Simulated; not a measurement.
**hypothetical EuSn2Ir2: which magnetic order is lowest**

Does hypothetical EuSn2Ir2 prefer parallel or opposed moments?

Program: an electronic-structure code. Level of theory: PBE with U = 6 eV on Eu f; plane-wave spin-polarised DFT, collinear, default PAW files, relaxation of atoms and cell. Results are calculated unless marked as measured.

## (1) The starting structure

Symmetry: I4/mmm, No. 139, tetragonal system. Conventional cell: a = 4.290 Å, b = 4.290 Å, c = 10.812 Å, α = 90.00°, β = 90.00°, γ = 90.00°. Nearest to Eu lie 8 Sn at 3.33 Å and 8 Ir at 3.45 Å. Nearest to Sn lie 4 Ir at 2.52 Å and 1 Sn at 2.74 Å and 4 Eu at 3.33 Å. Nearest to Ir lie 4 Sn at 2.52 Å and 4 Ir at 3.03 Å and 4 Eu at 3.45 Å. invented: EuGe2Ir2 (I4/mmm) with Sn for Ge. Farther neighbours are not listed.

## (2) A first, coarse relaxation

Cell and atoms are relaxed together, until forces and stress fall under their thresholds.

File input.yaml:

```yaml
crystal:
  lattice:
    - [-2.14496, 2.14496, 5.405879]
    - [2.14496, -2.14496, 5.405879]
    - [2.14496, 2.14496, -5.405879]
  atoms:
    - { symbol: Eu, position: [0.0, 0.0, 0.0], spin: 7.0 }
    - { symbol: Sn, position: [0.37318592, 0.37318592, 0.0] }
    - { symbol: Sn, position: [0.62681408, 0.62681408, 0.0] }
    - { symbol: Ir, position: [0.75, 0.25, 0.5] }
    - { symbol: Ir, position: [0.25, 0.75, 0.5] }
magnetization:
  spin_polarized: true
kpoints:
  mp_grid: { grid: [8, 8, 8] }
hamiltonian:
  xc: pbe
  hubbard: { sites: [{ species: Eu, l: f, u_eff: 6.0 }] }
scf:
  occupations: { method: fermi_dirac, width: 0.15 }
  lower_state_search: "off"
relax:
  adjacent_minimum: "off"
  f_tol: 0.05
  max_steps: 40
  cell: { stress_tol: 0.5 }
```

Command:

```console
> dft run input.yaml --threads 2 --pin off --max-ram 5120MiB --backend cpu --events-out ev --progress --plain --runs-dir out
```

Numbers of over 12 decimals in the logs are rounded to 6 here.

What it wrote:

```text
basis.fft_grid_basis auto: the FFT boxes are laid along the combinations [[1, 0, 1], [0, 1, 1], [0, 0, 1]] of the cell's own vectors, 4.290, 4.290 and 6.199 Å long. The dense box has 30×30×45 points. Along the cell's own vectors, as sized, it would have 45×45×45, 2.25 times as many. Of the 16 symmetry operations that the crystal satisfies within crystal.symmetry.tolerance (time reversal apart; of a slab, those that k [...]
Eu: projections on atomic orbitals take those of the free atom [Kr 4d10] 4f7 5s2 5p6 5d0 6s2, of charge +0.00 (hamiltonian.pseudopotentials.projection_atoms); the dataset's partial waves leave at most 1.0e-3 of an orbital's norm unspanned inside its sphere
Sn: projections on atomic orbitals take those of the free atom [Kr] 4d10 5s2 5p2, of charge +0.00 (hamiltonian.pseudopotentials.projection_atoms); the dataset's partial waves leave at most 5.0e-6 of an orbital's norm unspanned inside its sphere
Ir: projections on atomic orbitals take those of the free atom [Kr 4d10 4f14] 5s2 5p6 5d7 6s2, of charge +0.00 (hamiltonian.pseudopotentials.projection_atoms); the dataset's partial waves leave at most 8.4e-5 of an orbital's norm unspanned inside its sphere
band count auto-derived: 53, from the close of a first SCF at 52 (N_el = 79.0; filled up to band 40; 52 by the electrons, moments and atoms)
Engine: dft, aarch64-unknown-linux-gnu
Pseudopotentials: kind: paw
Pseudopotential: Eu, paw, valence charge 17, recommended cutoff 420 eV (normal), Eu.paw
Pseudopotential: Sn, paw, valence charge 14, recommended cutoff 420 eV (normal), Sn.paw
Pseudopotential: Ir, paw, valence charge 17, recommended cutoff 420 eV (normal), Ir.paw
Functional definition: PBE
  parameter kappa = 0.804
  parameter beta = 0.066725
  exchange = pbe_x(kappa = kappa, mu = beta*pi^2/3)
  correlation = pbe_c(beta = beta)
Crystal: 5 atoms, lattice volume = 99.487 Å³
Basis set: ecut = 420 eV, 1947 PW (Γ), FFT grids on a1+a3, a2+a3, a3, exchange–correlation on 60×60×90 points (8 copies of the dense FFT grid, shifted against one another)
Bands: 52, of which v1, the nominal top of the filled ones, is band 40 counted from 1 (39 counted from 0)
Symmetry: 16 space group operations
Space group: I4/mmm (ITA 139), of the structure as read, at distance tolerance 4.6e-5 Å
Magnetic group: BNS 139.531 (UNI 1191), of the structure as read, at distance tolerance 4.6e-5 Å
k-points: 59 of 512
Non-local potential: Eu, projectors of the file, l = 0: 3, l = 1: 2, l = 2: 2, l = 3: 3
Non-local potential: Sn, projectors of the file, l = 0: 2, l = 1: 2, l = 2: 2, l = 3: 2
Non-local potential: Ir, projectors of the file, l = 0: 3, l = 1: 2, l = 2: 2, l = 3: 1
PAW form: soft (Blöchl's): semilocal exchange-correlation on the pseudo side does not see the compensation charge
PAW one-centre angular grid: Eu, 590 points (default); XC on 64 Gauss nodes
PAW one-centre angular grid: Sn, 590 points (default); XC on 64 Gauss nodes
PAW one-centre angular grid: Ir, 590 points (default); XC on 64 Gauss nodes
Initial density: superposition of atomic densities (chi_scale 0.1, normalization cell)
Starting moments: Σ|m| = 7 μB on 1 of 5 sites
Initial wavefunctions: pseudopotential atomic-orbital guess
Functional: x = pbe(κ = 0.804, μ = 0.219515), c = pbe(β = 0.066725)
SCF iter   1: F=—  HF=-44685.086921 eV  |F-HF|=—  |Δ(HF+E_count)|=         —  Δρ=2.03e-1 (↑2.03e-1 ↓1.56e-1)  dr2=4.22e0  dr2_m=2.91e1  M=7.358 μB ∫|m|=7.513 μB  β_m=1.00  ethr=3.10e-3  ⟨swp⟩=7.1  Hψ=22966  notcnv=0  defer=2
preconditioner: auto → Kerker (q_TF=auto, 2.625 Å⁻¹)  [metal: Δε(μ)=0.032 eV  Ē_g=14.783 eV  σ=0.150 eV  W_gap=0.05  n_scr=32 (ndim 8)  ℏωp=29.1 eV  f_vac=0.000  D(μ)=1.79/eV (n_scr^D=10)]
spin=Collinear: Kerker preconditioning applied to the charge; magnetization (m = ρ↑ − ρ↓) channel mixes plain (no charge-response kernel on spin).
[...]
relax step   4: F+E_penalty+E_count = -44687.33065282 eV  Δ(F+E_penalty+E_count) = -5.982e-3 eV  max|allowed force component| = 3.998e-2 eV/Å  Δτ_max = 0.0160 Å  P = -0.073 GPa  Ω = 113.987 Å³  energy of the carried Pulay correction = -1.147e-2 eV  (6 SCF iters, dr2 threshold 5.00e-7 eV, accepted)
[...]
relax step   5: F+E_penalty+E_count = -44687.34073358 eV  Δ(F+E_penalty+E_count) = -1.008e-2 eV  max|allowed force component| = 3.386e-2 eV/Å  Δτ_max = 0.0000 Å  P = -0.088 GPa  Ω = 113.987 Å³  stress off target by 1.55e-1 GPa  SCF on the basis re-selected at this cell (its energy is not comparable with the rows above)  (7 SCF iters)
basis re-selected at this cell: Δ(F+E_penalty+E_count) = -1.008e-2 eV, ΔP = -0.016 GPa vs the last step (what re-selecting the basis moved, of the pressure what is left beyond the Pulay correction that the steps carried, after the strain that the cell walked since its last selection, with what the two solves' SCF thresholds leave and, on support functions, any second-order correction that the steps lacked; it is no m [...]
SCF converged after 7 iterations
Magnetization: 7.1082 μB (43.0541 up, 35.9459 down)
Absolute magnetization: 7.2123 μB (∫|ρ↑−ρ↓|, with the PAW one-centre terms)
Spin contamination: 0.1119 ħ² per cell (⟨S²⟩ above its minimum at these occupations)
Per-site moments (μB) at R_I (Å): [(6.965432, 1.431690), (-0.00505765, 1.085054), (-0.00505765, 1.085054), (-0.013591, 1.085054), (-0.013591, 1.085054)]
Free energy (F): -44687.340734 eV
Harris-Foulkes:  -44687.340734 eV  (|F-HF|=8.80e-10)
Internal energy: -44687.192265 eV  (E = F + TS)
E sigma→0 (E₀):  -44687.266499 eV
Entropy (-TS):   -0.148469 eV (-29.694 meV/atom)
Fermi energy:    14.577665 eV
--- Per-component energies (eV) ---
  E_band       = -517.804794
  E_kinetic    = 1975.523829
  E_local      = -6980.260074  (includes V_loc(G=0)·N_el)
  E_nonlocal   = 564.460610
  E_hartree    = 3175.346606
  E_xc         = -1476.188323
  E_vxc        = -993.054375  (∫ρ·V_xc dr)
  E_hubbard    = 0.117787  (on-site DFT+U / exact-exchange correction)
  E_vhub       = -20.706764  (the Hubbard potential's part of the band-sum identity)
  E_paw        = -33119.321082  (= ΣΔE_a)
  E_vpaw       = -1414.461434  (= ΣTr[D̂ρ^β])
  E_aug_tail   = 0.000137  (compensation charges beyond the density's cutoff)
  E_ewald      = -8826.871755
  E_smearing   = -0.148469  (= −TS)
  E_closure    = -0.000000  (closes the sum)
  Σ components = -44687.340734   (vs F -44687.340734, Δ=0.00e0)
--- Forces (eV/Å), atoms counted from 1 ---
  atom   1  Eu    -0.00000000     0.00000000     0.00000000
  atom   2  Sn    -0.00000000    -0.00000000     0.03385953
  atom   3  Sn     0.00000000     0.00000000    -0.03385953
  atom   4  Ir    -0.00000000     0.00000000     0.00000000
  atom   5  Ir     0.00000000     0.00000000     0.00000000
  max |Σ_I F_I| component: 1.39e-17 eV/Å
--- Stress (GPa, compression-positive) ---
       -0.154576       0.000000       0.000000
        0.000000      -0.154576      -0.000000
        0.000000      -0.000000       0.043877
  P = ⅓ Tr σ = -0.0884 GPa (-0.884 kbar)
--- Band table (eV; the first three rows and the last of 118) ---
  k-point 0 ↑: bands = [... 36 lower, 12.6197, 12.6197, 13.2222, 13.2401, 13.7795, 14.1380, 14.1380, 14.8776, ... 9 higher]
  k-point 1 ↑: bands = [... 36 lower, 12.5623, 12.9624, 13.1055, 13.3032, 13.4400, 13.5634, 14.0638, 14.7479, ... 9 higher]
  k-point 2 ↑: bands = [... 36 lower, 12.5114, 12.8183, 13.1587, 13.1620, 13.1849, 13.2488, 13.7528, 14.5250, ... 9 higher]
  k-point 58 ↓: bands = [... 36 lower, 15.2916, 16.4672, 16.8587, 18.6545, 18.8307, 18.8307, 18.8581, 19.3193, ... 9 higher]
Occupation matrices written to <dir>
--- Relaxed structure (4 steps of the walk, 4 accepted, 1 SCFs on fresh bases) ---
  F+E_penalty+E_count = -44687.34073358 eV   max|allowed force component| = 3.386e-2 eV/Å   (the final SCF, on the basis selected at the relaxed cell)
  cell:  # Å, volume = 113.9867 Å³
    - [-2.219769, 2.219769, 5.783338]
    - [2.219769, -2.219769, 5.783338]
    - [2.219769, 2.219769, -5.783338]
  atoms:
    - { symbol: Eu, position: [-1.2835829111060801e-19, -1.2835829111060895e-19, 0] }
    - { symbol: Sn, position: [0.372016, 0.372016, 0] }
    - { symbol: Sn, position: [0.627984, 0.627984, 0] }
    - { symbol: Ir, position: [0.750000, 0.250000, 0.500000] }
    - { symbol: Ir, position: [0.250000, 0.750000, 0.500000] }
```

Wall time 1.8 min (2 threads of Arm Neoverse V2, shared host); peak memory 0.99 GiB.

Relaxation path:

| step | energy less that of the first step (eV) | largest force component (eV/Å) | pressure (GPa) | volume (Å³) |
| --- | --- | --- | --- | --- |
| 1 | 0.0000 | 1.3941 | 19.77 | 99.49 |
| 2 | -0.7234 | 0.7904 | -0.15 | 112.63 |
| 3 | -0.7621 | 0.2760 | 0.01 | 114.49 |
| 4 | -0.7680 | 0.0400 | -0.07 | 113.99 |
| 5* | -0.7781 | 0.0339 | -0.09 | 113.99 |

Relaxation steps marked * repeat the geometry before them on a plane-wave basis chosen anew for their cell, so energy and pressure can jump there.

The run keeps the 16 symmetry operations that it works with, so distortions that break them were not tested.

| conventional cell, symmetrised | before | after | change |
| --- | --- | --- | --- |
| a (Å) | 4.290 | 4.440 | +3.5 % |
| b (Å) | 4.290 | 4.440 | +3.5 % |
| c (Å) | 10.812 | 11.567 | +7.0 % |
| volume (Å³/atom) | 19.90 | 22.80 | +14.6 % |

The atoms that moved most (Å, as changes of fractional coordinates times the final cell):

| atom | dx | dy | dz | length |
| --- | --- | --- | --- | --- |
| Sn2 | 0.000 | 0.000 | -0.014 | 0.014 |
| Sn3 | 0.000 | 0.000 | 0.014 | 0.014 |

The relaxed structure:

```xyz
5
Lattice="-2.2198 2.2198 5.7833 2.2198 -2.2198 5.7833 2.2198 2.2198 -5.7833" Properties=species:S:1:pos:R:3 pbc="T T T"
Eu    0.0000    0.0000    0.0000
Sn    0.0000    0.0000    4.3030
Sn    0.0000    0.0000    7.2637
Ir    0.0000    2.2198    2.8917
Ir    2.2198    0.0000    2.8917
```

The relaxation ends with a largest force component of 0.034 eV/Å and a pressure of -0.09 GPa.

## (3) Relaxing the structure

This relaxation starts from the cell in which the run before ended, with a plane-wave basis chosen for that cell.

input.yaml, the sections that differ from step 2:

```yaml
crystal:
  lattice:
    - [-2.21976892, 2.21976892, 5.78333845]
    - [2.21976892, -2.21976892, 5.78333845]
    - [2.21976892, 2.21976892, -5.78333845]
  atoms:
    - { symbol: Eu, position: [0.0, 0.0, 0.0], spin: 7.0 }
    - { symbol: Sn, position: [0.37201573, 0.37201573, 0.0] }
    - { symbol: Sn, position: [0.62798427, 0.62798427, 0.0] }
    - { symbol: Ir, position: [0.75, 0.25, 0.5] }
    - { symbol: Ir, position: [0.25, 0.75, 0.5] }
kpoints:
  mp_grid: { grid: [12, 12, 12] }
relax:
  adjacent_minimum: "off"
  f_tol: 0.01
  max_steps: 60
  cell: {}
# magnetization, hamiltonian, scf: as in step 2
```

What it wrote:

```text
[...]
Crystal: 5 atoms, lattice volume = 113.987 Å³
Basis set: ecut = 420 eV, 2243 PW (Γ), FFT grids on a1+a3, a2+a3, a3, exchange–correlation on 60×60×90 points (8 copies of the dense FFT grid, shifted against one another)
Bands: 52, of which v1, the nominal top of the filled ones, is band 40 counted from 1 (39 counted from 0)
Symmetry: 16 space group operations
[...]
k-points: 163 of 1728
[...]
Starting moments: Σ|m| = 7 μB on 1 of 5 sites
[...]
SCF iter   1: F=—  HF=-44686.052050 eV  |F-HF|=—  |Δ(HF+E_count)|=         —  Δρ=1.92e-1 (↑1.92e-1 ↓1.46e-1)  dr2=5.66e0  dr2_m=2.95e1  M=7.322 μB ∫|m|=7.465 μB  β_m=1.00  ethr=3.10e-3  ⟨swp⟩=6.6  Hψ=61879  notcnv=0  defer=3
[...]
SCF iter  13: F=-44687.340648 eV  HF=-44687.340648 eV  |F-HF|=6.41e-9  |Δ(HF+E_count)|=   9.95e-8  Δρ=3.83e-6 (↑2.47e-6 ↓3.83e-6)  dr2=5.49e-8  dr2_m=1.83e-9  M=7.107 μB ∫|m|=7.214 μB  ethr=1.27e-10  ⟨swp⟩=3.4  Hψ=71239  notcnv=0
SCF 1, on 52 bands, converged in 13 iterations: F = -44687.340648 eV; the run's SCF on all bands comes behind
[...]
Bands: 53, of which v1, the nominal top of the filled ones, is band 40 counted from 1 (39 counted from 0)
[...]
SCF iter   2: F=-44687.340648 eV  HF=-44687.340648 eV  |F-HF|=4.74e-9  |Δ(HF+E_count)|=   2.15e-8  Δρ=3.02e-6 (↑2.11e-6 ↓3.02e-6)  dr2=3.94e-8  dr2_m=9.34e-10  M=7.107 μB ∫|m|=7.214 μB  ethr=6.93e-11  ⟨swp⟩=5.1  Hψ=63219  notcnv=0
SCF 2 converged in 2 iterations: F = -44687.340648 eV  dr2 = 3.94e-8
relax step   1: F+E_penalty+E_count = -44687.34064837 eV  Δ(F+E_penalty+E_count) = +0.000e0 eV  max|allowed force component| = 3.515e-2 eV/Å  Δτ_max = 0.0000 Å  P = -0.090 GPa  Ω = 113.987 Å³  (15 SCF iters, dr2 threshold 1.00e-7 eV, accepted)
[...]
relax step   2: F+E_penalty+E_count = -44687.34094231 eV  Δ(F+E_penalty+E_count) = -2.939e-4 eV  max|allowed force component| = 6.063e-2 eV/Å  Δτ_max = 0.0084 Å  P = +0.056 GPa  Ω = 113.569 Å³  energy of the carried Pulay correction = +2.603e-4 eV  (7 SCF iters, dr2 threshold 7.72e-8 eV, accepted)
[...]
relax step   4: F+E_penalty+E_count = -44687.34099788 eV  Δ(F+E_penalty+E_count) = +1.410e-4 eV  max|allowed force component| = 2.109e-3 eV/Å  Δτ_max = 0.0000 Å  P = +0.020 GPa  Ω = 113.764 Å³  stress off target by 2.86e-2 GPa  SCF on the basis re-selected at this cell (its energy is not comparable with the rows above)  (6 SCF iters)
basis re-selected at this cell: Δ(F+E_penalty+E_count) = +1.410e-4 eV, ΔP = +0.000 GPa vs the last step (what re-selecting the basis moved, of the pressure what is left beyond the Pulay correction that the steps carried, after the strain that the cell walked since its last selection, with what the two solves' SCF thresholds leave and, on support functions, any second-order correction that the steps lacked; it is no m [...]
SCF converged after 6 iterations
Magnetization: 7.1085 μB (43.0542 up, 35.9458 down)
Absolute magnetization: 7.2133 μB (∫|ρ↑−ρ↓|, with the PAW one-centre terms)
[...]
Per-site moments (μB) at R_I (Å): [(6.964722, 1.429430), (-0.00506622, 1.085028), (-0.00506622, 1.085028), (-0.013663, 1.085028), (-0.013663, 1.085028)]
Free energy (F): -44687.340998 eV
[...]
Internal energy: -44687.193459 eV  (E = F + TS)
E sigma→0 (E₀):  -44687.267228 eV
Entropy (-TS):   -0.147539 eV (-29.508 meV/atom)
Fermi energy:    14.609620 eV
[...]
--- Forces (eV/Å), atoms counted from 1 ---
  atom   1  Eu     0.00000000     0.00000000    -0.00000000
  atom   2  Sn     0.00000000    -0.00000000     0.00210946
  atom   3  Sn     0.00000000     0.00000000    -0.00210946
  atom   4  Ir    -0.00000000    -0.00000000     0.00000000
  atom   5  Ir     0.00000000    -0.00000000     0.00000000
  max |Σ_I F_I| component: 1.04e-17 eV/Å
--- Stress (GPa, compression-positive) ---
        0.016378       0.000000       0.000000
        0.000000       0.016378       0.000000
        0.000000       0.000000       0.028640
  P = ⅓ Tr σ = 0.0205 GPa (0.205 kbar)
--- Band table (eV; the first three rows and the last of 326) ---
  k-point 0 ↑: bands = [... 36 lower, 12.6637, 12.6637, 13.2424, 13.2738, 13.8325, 14.1837, 14.1837, 14.9005, ... 9 higher]
  k-point 1 ↑: bands = [... 36 lower, 12.6278, 12.8825, 13.1900, 13.2906, 13.7306, 13.7505, 14.1508, 14.8340, ... 9 higher]
  k-point 2 ↑: bands = [... 36 lower, 12.5757, 13.0903, 13.1072, 13.2955, 13.3334, 13.4755, 14.0470, 14.7071, ... 9 higher]
  k-point 162 ↓: bands = [... 36 lower, 15.2906, 16.5086, 16.8870, 18.6918, 18.8522, 18.8522, 18.9155, 19.3713, ... 9 higher]
Occupation matrices written to <dir>
--- Relaxed structure (3 steps of the walk, 3 accepted, 1 SCFs on fresh bases) ---
[...]
cell:  # Å, volume = 113.7639 Å³
    - [-2.216041, 2.216041, 5.791473]
    - [2.216041, -2.216041, 5.791473]
    - [2.216041, 2.216041, -5.791473]
  atoms:
    - { symbol: Eu, position: [0, 0, 0] }
    - { symbol: Sn, position: [0.372339, 0.372339, 0] }
    - { symbol: Sn, position: [0.627661, 0.627661, 0] }
    - { symbol: Ir, position: [0.75, 0.25, 0.5] }
    - { symbol: Ir, position: [0.25, 0.75, 0.5] }
```

Wall time 4 min (2 threads); peak memory 1.9 GiB; 7.8 min of CPU time.

Step by step:

| step | energy less that of the first step (eV) | largest force component (eV/Å) | pressure (GPa) | volume (Å³) |
| --- | --- | --- | --- | --- |
| 1 | 0.0000 | 0.0351 | -0.09 | 113.99 |
| 2 | -0.0003 | 0.0606 | 0.06 | 113.57 |
| 3 | -0.0005 | 0.0020 | 0.02 | 113.76 |
| 4* | -0.0004 | 0.0021 | 0.02 | 113.76 |

Relaxation steps marked * repeat the geometry before them on a plane-wave basis chosen anew for their cell, so energy and pressure can jump there.

The run keeps the 16 symmetry operations that it works with, so distortions that break them were not tested.

| conventional cell, symmetrised | before | after | change |
| --- | --- | --- | --- |
| a (Å) | 4.440 | 4.432 | -0.2 % |
| b (Å) | 4.440 | 4.432 | -0.2 % |
| c (Å) | 11.567 | 11.583 | +0.1 % |
| volume (Å³/atom) | 22.80 | 22.75 | -0.2 % |

Final coordinates:

```xyz
5
Lattice="-2.2160 2.2160 5.7915 2.2160 -2.2160 5.7915 2.2160 2.2160 -5.7915" Properties=species:S:1:pos:R:3 pbc="T T T"
Eu    0.0000    0.0000    0.0000
Sn    0.0000    0.0000    4.3128
Sn    0.0000    0.0000    7.2702
Ir    0.0000    2.2160    2.8957
Ir    2.2160    0.0000    2.8957
```

The cell shrank by 0.2 % in volume.

[end of part 1 of 2]

[Logs and program files are shortened in this print: banners, set-up blocks, solver, clock and traceback lines can be left out without a mark of their own.]

[Logs are printed without paths, hosts, clocks, repeated set-up lines and the standing remarks that a program may print on its own settings, such as how far it seeks lower states.]

[Hosts, paths, dates, database ids (printed as entryN), source tags and the programs' standing remarks are cut or masked in the printed files.]

[Where a cell is said to come from a database of computed structures, the database is the Materials Project.]
